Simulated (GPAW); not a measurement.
**Energy-loss spectra of SnO (Romarchite) at finite momentum**

What would EELS show for SnO (Romarchite) at finite q?

Calculated with GPAW 26.7.0; DFT, LDA, plane-wave PAW (GPAW data sets), scalar-relativistic, RPA, finite momentum transfer.

## 1. Set-up

It takes space group P4/nmm (No. 129, tetragonal). Conventional cell: a = 3.799 Å, b = 3.799 Å, c = 4.841 Å, α = 90.00°, β = 90.00°, γ = 90.00°. Sn has 4 O at 2.22 Å nearest. Nearest to O lie 4 Sn at 2.22 Å. Farther neighbours and most contacts between anions are not listed.

As a file:

```cif
data_structure
_symmetry_space_group_name_H-M 'P 1'
_symmetry_Int_Tables_number 1
_cell_length_a 3.7986
_cell_length_b 3.7986
_cell_length_c 4.8408
_cell_angle_alpha 90.000
_cell_angle_beta 90.000
_cell_angle_gamma 90.000
_cell_volume 69.85
loop_
_atom_site_label
_atom_site_type_symbol
_atom_site_fract_x
_atom_site_fract_y
_atom_site_fract_z
_atom_site_occupancy
Sn1 Sn 0.00000 0.50000 0.76310 1
Sn2 Sn 0.50000 0.00000 0.23690 1
O3 O 0.50000 0.50000 0.00000 1
O4 O 0.00000 0.00000 0.00000 1
```

## 2. Ground state

The self-consistent density comes first; it also tells whether there is a gap, which decides the occupations and the need for a Drude term.

This step: DFT, LDA, plane-wave PAW (GPAW data sets), scalar-relativistic, ground state (GPAW 26.7.0).

File gs.py:

```python
from ase import Atoms
from ase.dft.bandgap import bandgap
from gpaw import GPAW, PW, FermiDirac

atoms = Atoms(['Sn', 'Sn', 'O', 'O'],
              cell=[[3.798600000000, 0.000000000000, 0.000000000000],
                    [0.000000000000, 3.798600000000, 0.000000000000],
                    [0.000000000000, 0.000000000000, 4.840800000000]],
              scaled_positions=[[0.000000000000, 0.500000000000, 0.763100000000],
                                [0.500000000000, 0.000000000000, 0.236900000000],
                                [0.500000000000, 0.500000000000, 0.000000000000],
                                [0.000000000000, 0.000000000000, 0.000000000000]],
              pbc=[True, True, True])
atoms.calc = GPAW(mode=PW(400), xc='LDA', kpts={'size': (6, 6, 5), 'gamma': True},
                  occupations=FermiDirac(0.05), maxiter=150, txt='gs.txt')
print('energy (eV)', atoms.get_potential_energy())
print('Fermi level (eV)', atoms.calc.get_fermi_level())
print('valence electrons', atoms.calc.get_number_of_electrons())
print('gap (eV)', bandgap(atoms.calc, output=None)[0])
print('direct gap (eV)', bandgap(atoms.calc, direct=True, output=None)[0])
atoms.calc.write('gs.gpw')
```

Started as:

```
OMP_NUM_THREADS=1 python gs.py
```

Numbers of over 12 decimals in the logs are rounded to 6 here.

Log:

```text
__  _  _
 | _ |_)|_||  |
 |__||  | ||/\| - 26.7.0

Versions:
  Python: 3.12.14
  ASE:    3.29.0
  Numpy:  2.5.5
  Scipy:  1.18.1
  Libxc:  7.0.0

Input parameters:
  mode=PW(ecut=400.0),
  kpts=MonkhorstPack(size=(6, 6, 5), gamma=True),
  maxiter=150,
  occupations=Occupations(name='fermi-dirac', width=0.05, fixmagmom=False),
  xc=XC(name='LDA')

Diagonalizing LCAO Hamiltonian
Converting LCAO to pw mode
   .--------.
[...]
|         24 |        12.065 |     0.000 |
|         25 |        12.065 |     0.000 |

Gap: 0.098 eV
Transition (v -> c):
  (s=0, k=0, n=19, [0.00, 0.00, 0.00]) -> (s=0, k=27, n=20, [0.50, 0.50, 0.00])
Direct/indirect transitions are different
Direct gap: 1.932 eV
Transition at: (s=0, k=1, n=19, [0.00, 0.00, 0.20])

--- standard output ---
energy (eV) -22.679664
Fermi level (eV) 6.533336
valence electrons 40.0
gap (eV) 0.098193
direct gap (eV) 1.932208
[key lines of the parts left out:]
Converged in 9 steps
Free energy:     -22.680682
dipole moment: (-23.615529, -23.615529, -27.400360)  # |e|*Ang
```

It took 15 s on 1 thread of Arm Neoverse V2, shared host; peak memory 0.15 GiB.

Read-outs, printed or worked out from the files:

| Property | Result |
| --- | --- |
| energy | -22.68 eV |
| Fermi energy | 6.533 eV |
| electrons | 40 |

The gap, 0.10 eV, is so small that the occupations stay smeared.

## 3. Bands for the response

At the fixed density, many empty bands are solved on the mesh of the response, since the spectrum sums over them.

This step: DFT, LDA, plane-wave PAW (GPAW data sets), scalar-relativistic, bands at fixed density (GPAW 26.7.0).

File nscf.py:

```python
from ase.dft.bandgap import bandgap
from gpaw import GPAW, FermiDirac

calc = GPAW('gs.gpw').fixed_density(kpts={'size': (10, 10, 8), 'gamma': True}, nbands=60, convergence={'bands': 54},
                                    occupations=FermiDirac(0.05), txt='nscf.txt')
print('gap (eV)', bandgap(calc, output=None)[0])
print('direct gap (eV)', bandgap(calc, direct=True, output=None)[0])
print('top band over the Fermi level (eV)', min(calc.get_eigenvalues(kpt=k)[53] for k in range(len(calc.get_ibz_k_points()))) - calc.get_fermi_level())
calc.write('full.gpw', mode='all')
```

Started as:

```
OMP_NUM_THREADS=1 python nscf.py
```

Log:

```text
Diagonalizing LCAO Hamiltonian
Converting LCAO to pw mode
convergence criteria:
- Maximum integral of absolute [eigenst]ate change: 4e-08 eV^2 / valence electron
maximum number of iterations: 150

SCF iterations
|iter     |      energy | eigst |  dens |
|iter:   1||             | +3.28 |       |
|iter:   2||             | +2.06 |       |
|iter:   3||             | +0.96 |       |
[...]
|iter:  12||             | -6.48 |       |
|iter:  13||             | -7.04 |       |
|iter:  14||             | -7.60c|       |
SCF steps: 14
  __  _  _
 | _ |_)|_||  |
 |__||  | ||/\| - 26.7.0

Versions:
  Python: 3.12.14
  ASE:    3.29.0
  Numpy:  2.5.5
  Scipy:  1.18.1
  Libxc:  7.0.0

Input parameters:
  mode=PW(ecut=400.0),
  convergence={'bands': 54},
  gpts=array([18, 18, 24]),
  kpts=MonkhorstPack(size=(10, 10, 8), gamma=True),
  maxiter=150,
  nbands=60,
  occupations=Occupations(name='fermi-dirac', width=0.05, fixmagmom=False),
  parallel={},
  xc=XC(name='LDA')

--- standard output ---
gap (eV) 0.064066
direct gap (eV) 1.872077
top band over the Fermi level (eV) 25.913913
```

Elapsed: 2.8 min, on 1 thread; peak memory 0.3 GiB.

## 4. Loss at finite momentum

At finite momentum transfer the loss function −Im 1/ε shows plasmons and single-particle transitions.

This step: DFT, LDA, plane-wave PAW (GPAW data sets), scalar-relativistic, RPA, finite momentum transfer (GPAW 26.7.0).

File eels.py:

```python
import numpy as np
from gpaw.response.df import DielectricFunction

df = DielectricFunction('full.gpw', frequencies={'type': 'nonlinear', 'domega0': 0.03, 'omega2': 8},
                        ecut=30,
                        eta=0.15,
                        nbands=54,
                        txt='df.txt')
for i, q_c in enumerate([[0.1000000000, 0.0000000000, 0.0000000000], [0.2000000000, 0.0000000000, 0.0000000000], [0.5000000000, 0.0000000000, 0.0000000000]]):
    df.get_eels_spectrum(xc='RPA', q_c=np.array(q_c), filename=f'eels_{i}.csv')
```

Started as:

```
OMP_NUM_THREADS=1 python eels.py
```

Log:

```text
Using integrator: PointIntegrator
NonLinearFrequencyDescriptor(from 0.000 to 54.352 eV, 476 points)
Nonperiodic BCs:  [False False False]
Using integrator: PointIntegrator
NonLinearFrequencyDescriptor(from 0.000 to 54.352 eV, 476 points)
Nonperiodic BCs:  [False False False]
Using integrator: PointIntegrator

Calculating chi0 body with:
    Ground state adapter containing:
    Number of spins: 1
    Number of kpoints: 800
    Number of irreducible kpoints: 105
    Number of completely occupied states: 19
    Number of partially occupied states: 22

    Linear response parametrization:
    q_c: [0.1, 0.0, 0.0]
    Number of frequency points: 476
    Planewave cutoff: 30.0
    Number of bands: 54
    Number of planewaves: 29
    Broadening (eta): 0.15

Integrating chi0 body.

Symmetries of q_c:
    Direct symmetries (Uq -> q): 2
    Indirect symmetries (TUq -> q): 2
In total 4 allowed symmetries.

300 groups of equivalent kpoints. 62.5% reduction.

Integral kind: spectral function
```

The job ended after 74 s (1 thread; peak memory 0.25 GiB).

Numbers from this step:

| Item | Value |
| --- | --- |
| centre of weight of the strongest loss peak in the window | 19.92 eV |

The loss function −Im 1/ε(q,E) has structure finer than the step of the table below, so its rows give means over 1 eV, whole bins alone (the curve runs from 0 to 25.8 eV). Peaks (eV: height): q = 0.17 Å⁻¹ 13.0: 1.17, 17.2: 1.30, 20.2: 1.32; q = 0.33 Å⁻¹ 13.1: 1.06, 17.5: 1.22, 20.3: 1.31; q = 0.83 Å⁻¹ 13.0: 0.870, 14.6: 0.753, 21.2: 0.929, 25.1: 0.905.

The momentum lies along (1.00, 0.00, 0.00); shown as far as the bands summed reach, 26 eV; sum at mesh points, not converged in k. The loss function −Im 1/ε(q,E) by energy loss; means over each step:

```
energy loss (eV)  q = 0.17 Å⁻¹  q = 0.33 Å⁻¹  q = 0.83 Å⁻¹
               1       0.00659       0.00615       0.00260
               2        0.0147        0.0169        0.0190
               3        0.0556        0.0549        0.0699
               4        0.0901        0.0810        0.0861
               5         0.133         0.129        0.0943
               6         0.234         0.217         0.126
               7         0.270         0.222         0.175
               8         0.275         0.262         0.197
               9         0.343         0.319         0.233
              10         0.405         0.408         0.332
              11         0.482         0.536         0.478
              12         0.715         0.722         0.685
              13          1.06          1.03         0.799
              14         0.876         0.838         0.686
              15         0.662         0.741         0.723
              16         0.744         0.755         0.685
              17          1.15          1.06         0.703
              18          1.14          1.10         0.748
              19          1.23          1.14         0.862
              20          1.29          1.27         0.888
              21          1.24          1.24         0.886
              22          1.08          1.07         0.888
              23         0.834         0.835         0.741
              24         0.838         0.843         0.795
              25         0.741         0.780         0.872
```

## 5. Summary of results

| Property | Result |
| --- | --- |
| centre of weight of the strongest loss peak in the window (loss at finite momentum, q = 0.17 per Å) | 19.9 eV |

What this shows: At q = 0.17 Å⁻¹ the loss function has distinct maxima near 13.0 eV, 17.2 eV, 19.0 eV and 20.1 eV. Heights and fine structure depend on the k-mesh and the broadening typed. The window ends at 26 eV, and stronger loss can lie above it. 

[Machine, clock and banner lines and Python warnings are left out of the logs.]

[Logs are printed without paths, hosts, clocks, repeated set-up lines and the standing remarks that a program may print on its own settings, such as how far it seeks lower states.]

[Hosts, paths, dates, database ids (printed as entryN), source tags and the programs' standing remarks are cut or masked in the printed files.]
